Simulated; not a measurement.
# The complex V_Al-V_O in Al2O3 (R-3c) at charge −2

How does the lattice of Al2O3 (R-3c) respond to V_Al-V_O at charge −2, and which states lie at the filling edge? The model is a cell of 80 host atoms with 1 Al and 1 O taken out.

Main program and level: unnamed code; plane-wave PAW DFT, PBEsol; relaxation and single points of a defect supercell at fixed charge in a uniform background.

### 1. Set-up

The cell holds 78 atoms: 31 Al and 47 O. Its edges and angles: a = 10.278 Å, b = 10.278 Å, c = 10.278 Å, α = 55.3°, β = 55.3°, γ = 55.3°. It derives from Al2O3 (space group R-3c). Nearest the centre at fractional (0.526, 0.352, 0.449): O17 at 2.13 Å, O46 at 2.19 Å, Al51 at 2.24 Å, O19 at 2.24 Å, O25 at 2.24 Å, Al40 at 2.47 Å, Al52 at 2.69 Å, O15 at 2.75 Å. The cell carries charge −2.

Screening for the image-charge correction: ε∞ = (3.29, 3.29, 3.26), ε0 = (9.66, 9.66, 11.75), from a response run on this crystal (DFPT, PBEsol) at that run's own cell.

The cell's shortest repeat is 9.5 Å.

The total moment is held at 1 μB.

### 2. Relaxing the atoms, PBEsol

Each atom starts 0.05 Å or so off its site in a random direction. Forces are taken at one point at (¼, ¼, ¼). The cell holds 2 electrons more than the neutral one, with a uniform background that keeps it neutral on the whole. The electron count is odd, so at least one spin is unpaired; this run locks the moment at 1 μB.

Contents of qm2_M1.relax/input.yaml:

```yaml
crystal:
  lattice:
    - [4.77330533, 2.75586912, 8.67524507]
    - [-4.77330533, 2.75586912, 8.67524507]
    - [0.0, -5.51173823, 8.67524507]
  atoms:
    - { symbol: Al, position: [0.3239766, 0.3239766, 0.3239766] }
    - { symbol: Al, position: [0.0739766, 0.0739766, 0.0739766] }
    - { symbol: Al, position: [0.1760234, 0.1760234, 0.1760234] }
    - { symbol: O, position: [0.22208415, 0.02791585, 0.375] }
    - { symbol: O, position: [0.47208415, 0.125, 0.27791585] }
    - { symbol: O, position: [0.02791585, 0.375, 0.22208415] }
    - { symbol: O, position: [0.375, 0.22208415, 0.02791585] }
    - { symbol: O, position: [0.125, 0.27791585, 0.47208415] }
    - { symbol: O, position: [0.27791585, 0.47208415, 0.125] }
    - { symbol: Al, position: [0.3239766, 0.3239766, 0.8239766] }
    - { symbol: Al, position: [0.4260234, 0.4260234, 0.9260234] }
    - { symbol: Al, position: [0.0739766, 0.0739766, 0.5739766] }
    - { symbol: Al, position: [0.1760234, 0.1760234, 0.6760234] }
    - { symbol: O, position: [0.22208415, 0.02791585, 0.875] }
    - { symbol: O, position: [0.47208415, 0.125, 0.77791585] }
    - { symbol: O, position: [0.02791585, 0.375, 0.72208415] }
    - { symbol: O, position: [0.375, 0.22208415, 0.52791585] }
    - { symbol: O, position: [0.125, 0.27791585, 0.97208415] }
    - { symbol: O, position: [0.27791585, 0.47208415, 0.625] }
    - { symbol: Al, position: [0.3239766, 0.8239766, 0.3239766] }
    - { symbol: Al, position: [0.4260234, 0.9260234, 0.4260234] }
    - { symbol: Al, position: [0.0739766, 0.5739766, 0.0739766] }
    - { symbol: Al, position: [0.1760234, 0.6760234, 0.1760234] }
    - { symbol: O, position: [0.22208415, 0.52791585, 0.375] }
    - { symbol: O, position: [0.47208415, 0.625, 0.27791585] }
    - { symbol: O, position: [0.02791585, 0.875, 0.22208415] }
    - { symbol: O, position: [0.375, 0.72208415, 0.02791585] }
    - { symbol: O, position: [0.125, 0.77791585, 0.47208415] }
    - { symbol: O, position: [0.27791585, 0.97208415, 0.125] }
    - { symbol: Al, position: [0.3239766, 0.8239766, 0.8239766] }
    - { symbol: Al, position: [0.4260234, 0.9260234, 0.9260234] }
    - { symbol: Al, position: [0.0739766, 0.5739766, 0.5739766] }
    - { symbol: Al, position: [0.1760234, 0.6760234, 0.6760234] }
    - { symbol: O, position: [0.22208415, 0.52791585, 0.875] }
    - { symbol: O, position: [0.47208415, 0.625, 0.77791585] }
    - { symbol: O, position: [0.02791585, 0.875, 0.72208415] }
    - { symbol: O, position: [0.375, 0.72208415, 0.52791585] }
    - { symbol: O, position: [0.125, 0.77791585, 0.97208415] }
    - { symbol: O, position: [0.27791585, 0.97208415, 0.625] }
    - { symbol: Al, position: [0.8239766, 0.3239766, 0.3239766] }
    - { symbol: Al, position: [0.9260234, 0.4260234, 0.4260234] }
    - { symbol: Al, position: [0.5739766, 0.0739766, 0.0739766] }
    - { symbol: Al, position: [0.6760234, 0.1760234, 0.1760234] }
    - { symbol: O, position: [0.72208415, 0.02791585, 0.375] }
    - { symbol: O, position: [0.97208415, 0.125, 0.27791585] }
    - { symbol: O, position: [0.52791585, 0.375, 0.22208415] }
    - { symbol: O, position: [0.875, 0.22208415, 0.02791585] }
    - { symbol: O, position: [0.77791585, 0.47208415, 0.125] }
    - { symbol: Al, position: [0.8239766, 0.3239766, 0.8239766] }
    - { symbol: Al, position: [0.9260234, 0.4260234, 0.9260234] }
    - { symbol: Al, position: [0.5739766, 0.0739766, 0.5739766] }
    - { symbol: Al, position: [0.6760234, 0.1760234, 0.6760234] }
    - { symbol: O, position: [0.72208415, 0.02791585, 0.875] }
    - { symbol: O, position: [0.97208415, 0.125, 0.77791585] }
    - { symbol: O, position: [0.52791585, 0.375, 0.72208415] }
    - { symbol: O, position: [0.875, 0.22208415, 0.52791585] }
    - { symbol: O, position: [0.625, 0.27791585, 0.97208415] }
    - { symbol: O, position: [0.77791585, 0.47208415, 0.625] }
    - { symbol: Al, position: [0.8239766, 0.8239766, 0.3239766] }
    - { symbol: Al, position: [0.9260234, 0.9260234, 0.4260234] }
    - { symbol: Al, position: [0.5739766, 0.5739766, 0.0739766] }
    - { symbol: Al, position: [0.6760234, 0.6760234, 0.1760234] }
    - { symbol: O, position: [0.72208415, 0.52791585, 0.375] }
    - { symbol: O, position: [0.97208415, 0.625, 0.27791585] }
    - { symbol: O, position: [0.52791585, 0.875, 0.22208415] }
    - { symbol: O, position: [0.875, 0.72208415, 0.02791585] }
    - { symbol: O, position: [0.625, 0.77791585, 0.47208415] }
    - { symbol: O, position: [0.77791585, 0.97208415, 0.125] }
    - { symbol: Al, position: [0.8239766, 0.8239766, 0.8239766] }
    - { symbol: Al, position: [0.9260234, 0.9260234, 0.9260234] }
    - { symbol: Al, position: [0.5739766, 0.5739766, 0.5739766] }
    - { symbol: Al, position: [0.6760234, 0.6760234, 0.6760234] }
    - { symbol: O, position: [0.72208415, 0.52791585, 0.875] }
    - { symbol: O, position: [0.97208415, 0.625, 0.77791585] }
    - { symbol: O, position: [0.52791585, 0.875, 0.72208415] }
    - { symbol: O, position: [0.875, 0.72208415, 0.52791585] }
    - { symbol: O, position: [0.625, 0.77791585, 0.97208415] }
    - { symbol: O, position: [0.77791585, 0.97208415, 0.625] }
  host:
    repeats: [2, 2, 2]
    atoms:
      - { symbol: Al, position: [0.6479532, 0.6479532, 0.6479532] }
      - { symbol: Al, position: [0.8520468, 0.8520468, 0.8520468] }
      # ... 8 more atoms of the perfect host
total_charge: -2
basis:
  ecutwfc: 420
  xc_grid: 2
hamiltonian:
  xc: pbesol
  pseudopotentials: { kind: paw, paw: { folder: soft_1 }, xc_functional: pbe }
kpoints:
  mp_grid: { grid: [1, 1, 1], shift: [0.25, 0.25, 0.25] }
magnetization:
  spin_polarized: true
  initial_magnetization: 1
  spin_locking: { lock_magnetization: hard }
scf:
  occupations: { method: fixed }
  max_iter: 80
output:
  forces: true
  charged_corrections:
    epsilon: [3.29, 3.29, 3.26]
    static_epsilon: [9.66, 9.66, 11.75]
    defect_position: [0.525512, 0.35197, 0.449054]
relax:
  f_tol: 0.02
  max_steps: 80
  random_displacement: { amplitude: 0.05, seed: 6136 }
checkpoint:
  write: "../qm2_M1.relax.run"
  compress: false
  write_wavefunctions: true
  write_every: 100000
```

Launch:

```console
> dft run input.yaml --threads 4 --pin off --max-ram 7536MiB --backend cpu --events-out ev --progress --plain --runs-dir out
```

Numbers of over 12 decimals in the logs are rounded to 6 here.

Output:

```text
[... repeated set-up lines and file paths are left out, and long positions are rounded to six places ...]
Engine: dft, aarch64-unknown-linux-gnu
Pseudopotentials: kind: paw
Pseudopotential: Al, paw, valence charge 3, recommended cutoff 420 eV (normal), soft_1/Al.paw
Pseudopotential: O, paw, valence charge 6, recommended cutoff 420 eV (normal), soft_1/O.paw
Functional definition: PBEsol
  exchange = pbesol_x
  correlation = pbesol_c
Crystal: 78 atoms, lattice volume = 684.717 Å³
Basis set: ecut = 420 eV, 13355 PW (Γ), exchange–correlation on 144×144×144 points (8 copies of the dense FFT grid, shifted against one another)
Bands: 267, of which v1, the nominal top of the filled ones, is band 189 counted from 1 (188 counted from 0)
Symmetry: 1 space group operations
k-points: 1
Non-local potential: Al, projectors of the file, l = 0: 2, l = 1: 2, l = 2: 1
Non-local potential: O, projectors of the file, l = 0: 2, l = 1: 2, l = 2: 1
PAW form: soft (Blöchl's): semilocal exchange-correlation on the pseudo side does not see the compensation charge
PAW frozen core: Al, regenerated for the run's functional, and the local potential with it (the file was generated under x = pbe(κ = 0.804, μ = 0.219515), c = pbe(β = 0.066725))
PAW frozen core: O, regenerated for the run's functional, and the local potential with it (the file was generated under x = pbe(κ = 0.804, μ = 0.219515), c = pbe(β = 0.066725))
PAW one-centre angular grid: Al, 110 points (default); XC on 64 Gauss nodes
PAW one-centre angular grid: O, 110 points (default); XC on 64 Gauss nodes
Initial density: superposition of atomic densities (chi_scale 0.1, normalization cell, long waves kept (reshape's long-wave potential 0.19 eV rms))
Starting moments: Σ|m| = 1 μB on 78 of 78 sites
Initial wavefunctions: pseudopotential atomic-orbital guess
Functional: x = pbesol(κ = 0.804, μ = 0.123457), c = pbesol(β = 0.046)
SCF iter   1: F=—  HF=-42732.712191 eV  |F-HF|=—  |Δ(HF+E_count)|=         —  Δρ=5.37e-2 (↑5.27e-2 ↓5.37e-2)  dr2=7.71e1  dr2_m=1.01e-1  M=1.000 μB ∫|m|=1.011 μB  β_m=0.30  ethr=3.10e-3  ⟨swp⟩=5.0  Hψ=1608  notcnv=0  defer=150
preconditioner: auto → Resta (q_TF=auto, 2.470 Å⁻¹)  ε∞=3.3  [insulator: Δε(μ)=2.656 eV  Ē_g=18.025 eV  n_scr=174 (ndim 8)  ℏωp=27.6 eV  f_vac=0.000  ε∞_Penn≈3.3]
spin=Collinear: Resta preconditioning applied to the charge; magnetization (m = ρ↑ − ρ↓) channel mixes plain (no charge-response kernel on spin).
SCF iter   2: F=—  HF=-42717.173339 eV  |F-HF|=—  |Δ(HF+E_count)|=    1.55e1  Δρ=2.71e-2 (↑2.65e-2 ↓2.71e-2)  dr2=2.00e1  dr2_m=5.52e-2  M=1.000 μB ∫|m|=1.014 μB  β_m=0.44  ethr=3.10e-3  ⟨swp⟩=2.0  Hψ=892  notcnv=0  defer=150
SCF iter   3: F=—  HF=-42712.195538 eV  |F-HF|=—  |Δ(HF+E_count)|=    4.98e0  Δρ=1.17e-2 (↑1.17e-2 ↓1.17e-2)  dr2=2.01e0  dr2_m=9.77e-3  M=1.000 μB ∫|m|=1.023 μB  β_m=0.68  ethr=3.10e-3  ⟨swp⟩=2.0  Hψ=784  notcnv=0  defer=152
SCF iter   4: F=—  HF=-42711.832436 eV  |F-HF|=—  |Δ(HF+E_count)|=   3.63e-1  Δρ=1.13e-3 (↑1.13e-3 ↓1.12e-3)  dr2=2.22e-2  dr2_m=3.53e-5  M=1.000 μB ∫|m|=1.036 μB  β_m=0.72  ethr=5.33e-4  ⟨swp⟩=4.0  Hψ=805  notcnv=0  defer=153
SCF iter   5: F=—  HF=-42711.836840 eV  |F-HF|=—  |Δ(HF+E_count)|=   4.40e-3  Δρ=4.97e-4 (↑4.97e-4 ↓4.92e-4)  dr2=5.32e-3  dr2_m=6.35e-6  M=1.000 μB ∫|m|=1.033 μB  β_m=0.72  ethr=5.90e-6  ⟨swp⟩=2.5  Hψ=780  notcnv=0  defer=153
SCF iter   6: F=—  HF=-42711.837701 eV  |F-HF|=—  |Δ(HF+E_count)|=   8.60e-4  Δρ=2.14e-4 (↑2.14e-4 ↓2.08e-4)  dr2=9.02e-4  dr2_m=1.86e-6  M=1.000 μB ∫|m|=1.032 μB  β_m=0.76  ethr=1.41e-6  ⟨swp⟩=2.0  Hψ=761  notcnv=0  defer=153
SCF iter   7: F=—  HF=-42711.837798 eV  |F-HF|=—  |Δ(HF+E_count)|=   9.77e-5  Δρ=6.49e-5 (↑6.49e-5 ↓6.26e-5)  dr2=9.38e-5  dr2_m=1.62e-7  M=1.000 μB ∫|m|=1.032 μB  β_m=0.75  ethr=2.39e-7  ⟨swp⟩=2.0  Hψ=680  notcnv=0  defer=153
SCF iter   8: F=—  HF=-42711.837811 eV  |F-HF|=—  |Δ(HF+E_count)|=   1.23e-5  Δρ=2.70e-5 (↑2.61e-5 ↓2.70e-5)  dr2=1.52e-5  dr2_m=2.28e-8  M=1.000 μB ∫|m|=1.032 μB  β_m=0.71  ethr=2.65e-9  ⟨swp⟩=5.0  Hψ=1586  notcnv=0
SCF iter   9: F=-42711.837811 eV  HF=-42711.837811 eV  |F-HF|=5.01e-8  |Δ(HF+E_count)|=   1.52e-7  Δρ=4.92e-6 (↑4.92e-6 ↓4.81e-6)  dr2=5.79e-7  dr2_m=2.47e-9  M=1.000 μB ∫|m|=1.032 μB  ethr=2.65e-9  ⟨swp⟩=4.0  Hψ=1238  notcnv=0
SCF 1 converged in 9 iterations: F = -42711.837811 eV  dr2 = 5.79e-7
  greatest PAW one-centre occupation: 0.862 electrons in one spin orbital (limit 2), on the O atom at site 77 (counted from 0), in its partial waves of l = 0
relax step   1: F+E_penalty+E_count = -42711.83781086 eV  Δ(F+E_penalty+E_count) = +0.000e0 eV  max|allowed force component| = 5.302e0 eV/Å  Δτ_max = 0.0000 Å  (9 SCF iters, dr2 threshold 1.00e-5 eV, accepted)
[... the SCF cycles and remarks between the steps are left out from here to the last step ...]
relax step   2: F+E_penalty+E_count = -42715.42435591 eV  Δ(F+E_penalty+E_count) = -3.587e0 eV  max|allowed force component| = 3.452e0 eV/Å  Δτ_max = 0.1499 Å  (6 SCF iters, dr2 threshold 1.00e-4 eV, accepted)
relax step   3: F+E_penalty+E_count = -42717.02959781 eV  Δ(F+E_penalty+E_count) = -1.605e0 eV  max|allowed force component| = 4.225e-1 eV/Å  Δτ_max = 0.1590 Å  (6 SCF iters, dr2 threshold 1.00e-4 eV, accepted)
relax step   4: F+E_penalty+E_count = -42717.11607292 eV  Δ(F+E_penalty+E_count) = -8.648e-2 eV  max|allowed force component| = 1.167e-1 eV/Å  Δτ_max = 0.0326 Å  (5 SCF iters, dr2 threshold 1.12e-5 eV, accepted)
relax step   5: F+E_penalty+E_count = -42717.11902598 eV  Δ(F+E_penalty+E_count) = -2.953e-3 eV  max|allowed force component| = 1.986e-2 eV/Å  Δτ_max = 0.0102 Å  (5 SCF iters, dr2 threshold 8.51e-7 eV, accepted)
iter 1 solved again at ethr=4.30e-11 eV; its pass at ethr=3.10e-3 eV (dr2=1.62e-7 eV) is discarded
SCF iter   1: F=—  HF=-42717.119026 eV  |F-HF|=—  |Δ(HF+E_count)|=         —  Δρ=2.52e-6 (↑2.41e-6 ↓2.52e-6)  dr2=1.63e-7  dr2_m=1.06e-9  M=1.000 μB ∫|m|=1.031 μB  β_m=0.30  ethr=4.30e-11  ⟨swp⟩=1.0  Hψ=1216  notcnv=0  defer=148
iter 2 did not close the SCF: its close was put off for a magnetic moment that had not settled (scf_convergence_deferred on its scf_iter line)
SCF iter   2: F=-42717.119026 eV  HF=-42717.119026 eV  |F-HF|=1.31e-8  |Δ(HF+E_count)|=   1.02e-8  Δρ=1.57e-6 (↑1.52e-6 ↓1.57e-6)  dr2=7.68e-8  dr2_m=6.38e-10  M=1.000 μB ∫|m|=1.031 μB  β_m=0.55  ethr=2.65e-11  ⟨swp⟩=2.0  Hψ=1217  notcnv=0
SCF iter   3: F=-42717.119026 eV  HF=-42717.119026 eV  |F-HF|=1.25e-9  |Δ(HF+E_count)|=   1.88e-9  Δρ=5.98e-7 (↑5.83e-7 ↓5.98e-7)  dr2=1.23e-8  dr2_m=8.39e-11  M=1.000 μB ∫|m|=1.031 μB  ethr=2.04e-11  ⟨swp⟩=1.0  Hψ=1221  notcnv=0
SCF 6 converged in 3 iterations: F = -42717.119026 eV  dr2 = 1.23e-8
relax step   6: F+E_penalty+E_count = -42717.11902603 eV  Δ(F+E_penalty+E_count) = -4.713e-8 eV  max|allowed force component| = 1.994e-2 eV/Å  Δτ_max = 0.0000 Å  (3 SCF iters, accepted)
NSCF: frozen V_eff on 1 k-points
the band table was solved once a step of the walk had ended and its energy, with any forces and stress, was formed, with the checks that follow a solve (2812 applications of the Hamiltonian). They found nothing against the state; [...]
SCF converged after 3 iterations
Magnetization: 1.0000 μB (189.0000 up, 188.0000 down)
Absolute magnetization: 1.0347 μB (∫|ρ↑−ρ↓|, with the PAW one-centre terms)
Spin contamination: 0.0018 ħ² per cell (⟨S²⟩ above its minimum at these occupations)
Per-site moments (μB) at R_I (Å): [(0.000116725, 0.759713), (0.000321442, 0.763249), (0.000324276, 0.765666), [... 75 left out ...]
Free energy (F): -42717.119026 eV
Harris-Foulkes:  -42717.119026 eV  (|F-HF|=1.25e-9)
Internal energy: -42717.119026 eV  (E = F + TS)
E sigma→0 (E₀):  -42717.119026 eV
Fermi energy:    10.105690 (↑ 10.105690, ↓ 7.948406) eV
--- Per-component energies (eV) ---
  E_band       = 323.937902
  E_kinetic    = 8920.097248
  E_local      = -16138.122883  (includes V_loc(G=0)·N_el)
  E_nonlocal   = 2773.397431
  E_hartree    = 6131.731026
  E_xc         = -4585.641015
  E_vxc        = -5311.690285  (∫ρ·V_xc dr)
  E_paw        = -21569.043277  (= ΣΔE_a)
  E_vpaw       = -2183.242604  (= ΣTr[D̂ρ^β])
  E_aug_tail   = 0.037287  (compensation charges beyond the density's cutoff)
  E_ewald      = -18251.826686
  E_core_change = 2.251843  (= ΣΔE_core)
  E_smearing   = -0.000000  (= −TS)
  E_closure    = -0.000000  (closes the sum)
  E_deformation_potential = -36.101194  (in the stress; not in F)
  Σ components = -42717.119026   (vs F -42717.119026, Δ=0.00e0)
--- Forces (eV/Å), atoms counted from 1 ---
  atom   1  Al    -0.00152754    -0.00891168     0.00128176
  atom   2  Al    -0.00049876    -0.00523265     0.00163471
  [... 12 atoms left out ...]
  atom  15  O      0.00349590    -0.01993556    -0.00764290
  [... 1 atom left out ...]
  atom  17  O      0.00778301     0.00037083     0.00136392
  [... 1 atom left out ...]
  atom  19  O      0.00415552     0.00332490     0.00260375
  [... 4 atoms left out ...]
  atom  24  O      0.00111719     0.00861787     0.00405985
  atom  25  O      0.00095869    -0.00185780    -0.00204561
  [... 14 atoms left out ...]
  atom  40  Al     0.00277633    -0.00489402    -0.00698671
  [... 5 atoms left out ...]
  atom  46  O     -0.00925936     0.00218622     0.00035133
  [... 1 atom left out ...]
  atom  48  O     -0.00339572     0.00603610    -0.00143400
  [... 2 atoms left out ...]
  atom  51  Al     0.00269729     0.00008917    -0.00015482
  atom  52  Al    -0.00149359     0.00926165    -0.00231497
  [... 26 atoms left out ...]
  max |Σ_I F_I| component: 1.64e-5 eV/Å
--- Charged-cell corrections in eV (Makov–Payne, q = -2.000 e, ε = [9.660, 9.660, 11.750]) ---
  F (periodic)     = -42717.119026  (uncorrected; the corrections below are reported, never added to it)
  E_corr1          = +0.915199  (monopole, q²α_M/2ε̄L, of the cell on which ε is isotropic)
  F Makov-Payne    = -42716.203827  (F + E_corr1; no measured alignment; for a localised charge, not one spread in a band: unchecked)
  no potential alignment in this run, which stands beside a crystal: run the host's input off dft write-host-input, and read the two finished runs by dft place-levels (neither reads a slab, a wire or a sheet, whose cell leaves a vacuum)
--- Band table (eV) ---
  k-point 0 ↑: bands = ["-11.9723", "-11.4494", "-11.1090", "-11.0377", [... 259 left out ...] "20.0265", "20.1158", "20.1718", "20.2158"]
  k-point 0 ↓: bands = ["-11.9648", "-11.4404", "-11.1008", "-11.0309", [... 259 left out ...] "20.0563", "20.1330", "20.1852", "20.2352"]
--- Relaxed structure (6 steps of the walk, 6 accepted, 0 SCFs on fresh bases) ---
  F+E_penalty+E_count = -42717.11902603 eV   max|allowed force component| = 1.994e-2 eV/Å
  atoms:
    - { symbol: Al, position: [0.333290, 0.331633, 0.332350] }
    - { symbol: Al, position: [0.074242, 0.074968, 0.073271] }
    [... 12 atoms left out ...]
    - { symbol: O, position: [0.475137, 0.128416, 0.770696] }
    [... 1 atom left out ...]
    - { symbol: O, position: [0.372757, 0.207477, 0.534078] }
    [... 1 atom left out ...]
    - { symbol: O, position: [0.265070, 0.477993, 0.637850] }
    [... 4 atoms left out ...]
    - { symbol: O, position: [0.208373, 0.532459, 0.370222] }
    - { symbol: O, position: [0.478457, 0.638590, 0.264226] }
    [... 14 atoms left out ...]
    - { symbol: Al, position: [0.826869, 0.325679, 0.322333] }
    [... 5 atoms left out ...]
    - { symbol: O, position: [0.534838, 0.367952, 0.211695] }
    [... 1 atom left out ...]
    - { symbol: O, position: [0.780119, 0.470056, 0.125678] }
    [... 2 atoms left out ...]
    - { symbol: Al, position: [0.563746, 0.076298, 0.574434] }
    - { symbol: Al, position: [0.678964, 0.172698, 0.680177] }
    [... 26 atoms left out ...]
```

Wall time 78 s (4 threads of Arm Neoverse V2, shared host); peak memory 2.2 GiB.

Step by step:

```
step  energy less that of the first step (eV)  largest force component (eV/Å)
   1                                   0.0000                          5.3017
   2                                  -3.5865                          3.4522
   3                                  -5.1918                          0.4225
   4                                  -5.2783                          0.1167
   5                                  -5.2812                          0.0199
   6                                  -5.2812                          0.0199
```

The atoms that moved most (Å, from the sites as typed, ahead of the random displacement, the mean shift of all atoms taken out):

```
atom      dx      dy      dz  length
 Al1   0.006   0.001   0.219   0.219
Al61  -0.002  -0.174   0.023   0.176
Al32   0.147   0.084   0.027   0.172
 O24  -0.089   0.002  -0.121   0.151
 O25  -0.036   0.131   0.054   0.147
 O19  -0.092  -0.089   0.051   0.137
 O17   0.057  -0.080  -0.093   0.135
 O46   0.065   0.058  -0.092   0.126
```

The largest force component ends at 0.0199 eV/Å, within the tolerance of 0.02 eV/Å. The energy fell by 5.28 eV, counted from the randomly displaced start.

Neighbours of the ideal centre at the end:

```
atom  distance (Å)
Al51         2.236
 O17         2.247
 O46         2.299
 O25         2.362
 O19         2.370
Al40         2.495
 O15         2.691
Al52         2.739
```

(Part 1 of 2 ends here.)

[Logs are printed without paths, hosts, clocks, repeated set-up lines and the standing remarks that a program may print on its own settings, such as how far it seeks lower states.]

[Hosts, paths, dates, database ids (printed as entryN), source tags and the programs' standing remarks are cut or masked in the printed files.]

[A defect's name tells the site on which it was built; relaxed atoms can leave that site.]

[For some hosts the program warned that the k-mesh of the response run may be too coarse for force constants and the static dielectric constant; such warnings are not shown here.]
